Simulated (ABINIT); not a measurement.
## A GW chain in ABINIT: BeSe (F-43m)

How does a plane-wave GW calculation on BeSe (F-43m) run from the first input to the gap?

Main program and level: ABINIT 10.8.3; PBE and many-body steps on it, plane waves.

The database entry behind the starting cell differs from later determinations by our own check (about 1.3 % short), so it need not match the best structure at ambient conditions.

**1. Set-up**

It takes space group F-43m (No. 216, cubic). The conventional cell has a = 5.070 Å, b = 5.070 Å, c = 5.070 Å, α = 90.00°, β = 90.00°, γ = 90.00°. Be has 4 Se at 2.20 Å nearest. Nearest to Se lie 4 Be at 2.20 Å. Farther neighbours and most contacts between anions are not listed.

The cell and positions come from the Crystallography Open Database and are kept as given unless a step says otherwise.

**2. Ground state**

This step: ABINIT 10.8.3; DFT, PBE, plane waves, norm-conserving pseudopotentials.

The ground-state density comes first.

Contents of run.abi:

```
acell 3*1.0 Angstrom
rprim 
  -0.000000000000 2.535000000000 2.535000000000
  2.535000000000 0.000000000000 2.535000000000
  2.535000000000 2.535000000000 -0.000000000000
ntypat 2
znucl 4 34
natom 2
typat 1 2
xred 
  0.000000000000 0.000000000000 0.000000000000
  0.250000000000 0.250000000000 0.250000000000
pp_dirpath "pseudos"
pseudos "Be.upf, Se.upf"
ecut 39
ngkpt 8 8 8
nshiftk 1
shiftk 0 0 0
kptopt 1
chksymbreak 0
nband 15
occopt 1
tolvrs 1e-10
nstep 60
prtwf 0
optforces 0
optstress 0
indata_prefix "in"
outdata_prefix "out"
tmpdata_prefix "tmp"
```

Run with:

```sh
OMP_NUM_THREADS=1 mpirun -n 4 abinit run.abi > log
```

Numbers of over 12 decimals in the logs are rounded to 6 here.

The program printed:

```text
.Version 10.8.3 of ABINIT. v10.8.2 released Aug 2026.

 Symmetries : space group F-4 3 m (#216); Bravais cF (face-center cubic)
================================================================================
 Values of the parameters that define the memory need of the present run
     intxc =       0    ionmov =       0      iscf =       7    lmnmax =       6
     lnmax =       6     mgfft =      40  mpssoang =       3    mqgrid =    3001
     natom =       2  nloc_mem =       1    nspden =       1   nspinor =       1
    nsppol =       1      nsym =      24    n1xccc =    2501    ntypat =       2
    occopt =       1   xclevel =       2
-    mband =          15        mffmem =           1         mkmem =           8
       mpw =        2593          nfft =       64000          nkpt =          29
================================================================================
  Rough estimation (10% accuracy) of disk space for files :
================================================================================

--------------------------------------------------------------------------------
------------- Echo of variables that govern the present computation ------------
--------------------------------------------------------------------------------
 -outvars: echo values of preprocessed input variables --------
            acell      1.8897261259E+00  1.8897261259E+00  1.8897261259E+00 Bohr

      chksymbreak           0
             ecut      3.90000000E+01 Hartree
-          fftalg         312

              ixc     -101130
              kpt      0.00000000E+00  0.00000000E+00  0.00000000E+00
                       1.25000000E-01  0.00000000E+00  0.00000000E+00
                       2.50000000E-01  0.00000000E+00  0.00000000E+00
                       3.75000000E-01  0.00000000E+00  0.00000000E+00
                       5.00000000E-01  0.00000000E+00  0.00000000E+00
                       1.25000000E-01  1.25000000E-01  0.00000000E+00
                       2.50000000E-01  1.25000000E-01  0.00000000E+00
                       3.75000000E-01  1.25000000E-01  0.00000000E+00
                       5.00000000E-01  1.25000000E-01  0.00000000E+00
   [... 18 further rows ...]
                      -3.75000000E-01  5.00000000E-01  1.25000000E-01
                      -2.50000000E-01  5.00000000E-01  2.50000000E-01
         kptrlatt        8    0    0      0    8    0      0    0    8
          kptrlen      5.41978197E+01
P           mkmem           8
            natom           2
            nband          15
            ngfft          40      40      40
             nkpt          29
            nstep          60
             nsym          24
           ntypat           2
              occ      2.000000  2.000000  2.000000  2.000000  2.000000  2.000000
                       2.000000  2.000000  2.000000  2.000000  0.000000  0.000000
[...]
optforces           0
        optstress           0
            prtwf           0
            rprim     -0.0000000000E+00  2.5350000000E+00  2.5350000000E+00
[...]
spgroup         216

           tolvrs      1.00000000E-10

             xred      0.0000000000E+00  0.0000000000E+00  0.0000000000E+00
[...]
znucl        4.00000   34.00000

================================================================================

 chkinp: Checking input parameters for consistency.

================================================================================
== DATASET  1 ==================================================================
-   mpi_nproc: 4, omp_nthreads: 1 (-1 if OMP is not activated)

--- !DatasetInfo
iteration_state: {dtset: 1, }
dimensions: {natom: 2, nkpt: 29, mband: 15, nsppol: 1, nspinor: 1, nspden: 1, mpw: 2593, }
cutoff_energies: {ecut:  39.0, pawecutdg:  -1.0, }
electrons: {nelect:   2.00000000E+01, charge:   0.00000000E+00, occopt:   1.00000000E+00, tsmear:   1.00000000E-02, }

 Real(R)+Recip(G) space primitive vectors, cartesian coordinates (Bohr,Bohr^-1):
 R(1)=  0.0000000  4.7904557  4.7904557  G(1)= -0.1043742  0.1043742  0.1043742
 R(2)=  4.7904557  0.0000000  4.7904557  G(2)=  0.1043742 -0.1043742  0.1043742
 R(3)=  4.7904557  4.7904557  0.0000000  G(3)=  0.1043742  0.1043742 -0.1043742
 Unit cell volume ucvol=  2.1986722E+02 bohr^3
 Angles (23,13,12)=  6.00000000E+01  6.00000000E+01  6.00000000E+01 degrees

 getcut: wavevector=  0.0000  0.0000  0.0000  ngfft=  40  40  40
         ecut(hartree)=     39.000   => boxcut(ratio)=   2.10025

--- Pseudopotential description ------------------------------------------------
- Be Generated using ONCVPSP code by D. R. Hamann
-  4.00000   4.00000  171031                  znucl, zion, pspdat
12 -101130 1 -1 1358                          pspcod,pspxc,lmax,lloc,mmax
     nproj     2     2     0
  pspatm : epsatm=    3.09777737
         --- l  ekb(1:nproj) -->
[...]
pspatm: atomic psp has been read  and splines computed

- Se Generated using ONCVPSP code by D. R. Hamann
- 34.00000  16.00000  171031                  znucl, zion, pspdat
12 -101130 2 -1 1214                          pspcod,pspxc,lmax,lloc,mmax
     nproj     2     2     2
  pspatm : epsatm=   29.53331881
         --- l  ekb(1:nproj) -->
[...]
2   -9.256960   -3.748206
 pspatm: atomic psp has been read  and splines computed

   6.52621923E+02                                ecore*ucvol(ha*bohr**3)
--------------------------------------------------------------------------------

_setup2: Arith. and geom. avg. npw (full set) are    2557.592    2557.566

================================================================================

--- !BeginCycle
iteration_state: {dtset: 1, }
solver: {iscf: 7, nstep: 60, nline: 4, wfoptalg: 0, }
tolerances: {tolvrs: 1.00E-10, }

     iter   Etot(hartree)      deltaE(h)  residm     vres2
 ETOT  1  -135.04807129384    -1.350E+02 1.634E+00 1.475E+01
 ETOT  2  -135.24819353415    -2.001E-01 2.658E-02 8.044E-01
 ETOT  3  -135.24826279262    -6.926E-05 2.795E-03 4.062E-02
 ETOT  4  -135.24826766623    -4.874E-06 1.796E-03 1.917E-03
 ETOT  5  -135.24826775249    -8.626E-08 6.878E-04 1.739E-04
 ETOT  6  -135.24826775883    -6.344E-09 3.722E-04 1.088E-05
 ETOT  7  -135.24826775924    -4.106E-10 1.113E-04 4.132E-07
 ETOT  8  -135.24826775927    -2.746E-11 1.184E-04 1.078E-08
 ETOT  9  -135.24826775927    -3.325E-12 7.989E-05 3.681E-10
 ETOT 10  -135.24826775927    -2.984E-12 9.624E-05 2.623E-12

 At SCF step   10       vres2   =  2.62E-12 < tolvrs=  1.00E-10 =>converged.

--- !ResultsGS
iteration_state: {dtset: 1, }
comment   : Summary of ground state results
lattice_vectors:
- [ -0.0000000,   4.7904557,   4.7904557, ]
- [  4.7904557,   0.0000000,   4.7904557, ]
- [  4.7904557,   4.7904557,  -0.0000000, ]
lattice_lengths: [   6.77473,    6.77473,    6.77473, ]
lattice_angles: [ 60.000,  60.000,  60.000, ] # degrees, (23, 13, 12)
lattice_volume:   2.1986722E+02
convergence: {deltae: -2.984E-12, res2:  2.623E-12, residm:  9.624E-05, diffor:  0.000E+00, }
etotal    :  -1.35248268E+02
entropy   :   0.00000000E+00
fermie    :   1.50479121E-01
cartesian_stress_tensor: null
pressure_GPa: null
xred      :
- [  0.0000E+00,   0.0000E+00,   0.0000E+00, Be]
- [  2.5000E-01,   2.5000E-01,   2.5000E-01, Se]
cartesian_forces: null
force_length_stats: {min: null, max: null, mean: null, }

 Integrated electronic density in atomic spheres:
 ------------------------------------------------
 Atom  Sphere_radius  Integrated_density
    1        2.00000          3.16750591
    2        2.00000         13.38085733
================================================================================

 ----iterations are completed or convergence reached----

 Mean square residual over all n,k,spin=   35.464E-08; max=  96.241E-06
 reduced coordinates (array xred) for    2 atoms
       0.000000000000      0.000000000000      0.000000000000
       0.250000000000      0.250000000000      0.250000000000
 rms dE/dt=  0.0000E+00; max dE/dt=  0.0000E+00; dE/dt below (all hartree)
    1       0.000000000000      0.000000000000      0.000000000000
    2       0.000000000000      0.000000000000      0.000000000000

 cartesian coordinates (angstrom) at end:
    1      0.000000     0.000000     0.000000
    2      1.267500     1.267500     1.267500
 length scales=  1.889726125908  1.889726125908  1.889726125908 bohr
              =  1.000000000000  1.000000000000  1.000000000000 angstroms
 prteigrs : about to open file out_EIG
 Fermi (or HOMO) energy (hartree) =   0.15048   Average Vxc (hartree)=  -0.37764
 Eigenvalues (hartree) for nkpt=  29  k points:
 kpt#   1, nband= 15, wtk=  0.00195, kpt=  0.0000  0.0000  0.0000 (reduced coord)
  -3.50874   -1.57109   -1.57109   -1.57109   -1.57081   -1.57081   -0.36727    0.15048
   0.15048    0.15048    0.32313    0.33511    0.33511    0.33511    0.60338
 prteigrs : prtvol=0 or 1, do not print more k-points.

--- !EnergyTerms
iteration_state     : {dtset: 1, }
comment             : Components of total free energy in Hartree
kinetic             :  8.70941974491425E+01
hartree             :  3.81706344595112E+01
xc                  : -2.66864368063640E+01
Ewald energy        : -7.04385117318806E+01
psp_core            :  2.96825474169109E+00
local_psp           : -1.04454119488970E+02
non_local_psp       : -6.19022863824048E+01
total_energy        : -1.35248267759274E+02
total_energy_eV     : -3.68029285309748E+03
band_energy         : -2.31190820269790E+01

== END DATASET(S) ==============================================================
================================================================================

 -outvars: echo values of variables after computation  --------
           etotal     -1.3524826776E+02
            nband          15
             nkpt          29
          spgroup         216
 [... the other variables as echoed above ...]

 Calculation completed.
```

It took 13 s on 4 MPI ranks of Arm Neoverse V1, shared host; peak memory 0.29 GiB; 52 s of CPU time.

This step gave:

```
total energy               : -3680.2929 eV
gap                        : 2.536 eV
k of the valence top       : 0, 0, 0
k of the conduction bottom : 0.5, 0.5, 0
least direct gap           : 4.698 eV
```

The gap is indirect, with the least direct gap 2.16 eV higher.

(Continued in part 2 of 3.)

[Paths, hosts, dates, memory and timing lines, banners, echoed tables and standing remarks are left out of the program output.]

[Logs are printed without paths, hosts, clocks, repeated set-up lines and the standing remarks that a program may print on its own settings, such as how far it seeks lower states.]

[Runs of the session that timed out or met a known fault of the program may be left out.]

[Hosts, paths, dates, database ids (printed as entryN), source tags and the programs' standing remarks are cut or masked in the printed files.]

[G0W0 gaps are taken among the corrected bands and points alone; a level outside them can change the order at an edge.]

[Where the unnamed code stands beside ABINIT at settings called matched, ABINIT's density can come from a denser mesh and the files from another edition; pairs whose starting gaps differed by over 0.03 eV were left out, so agreement reads better than it is.]
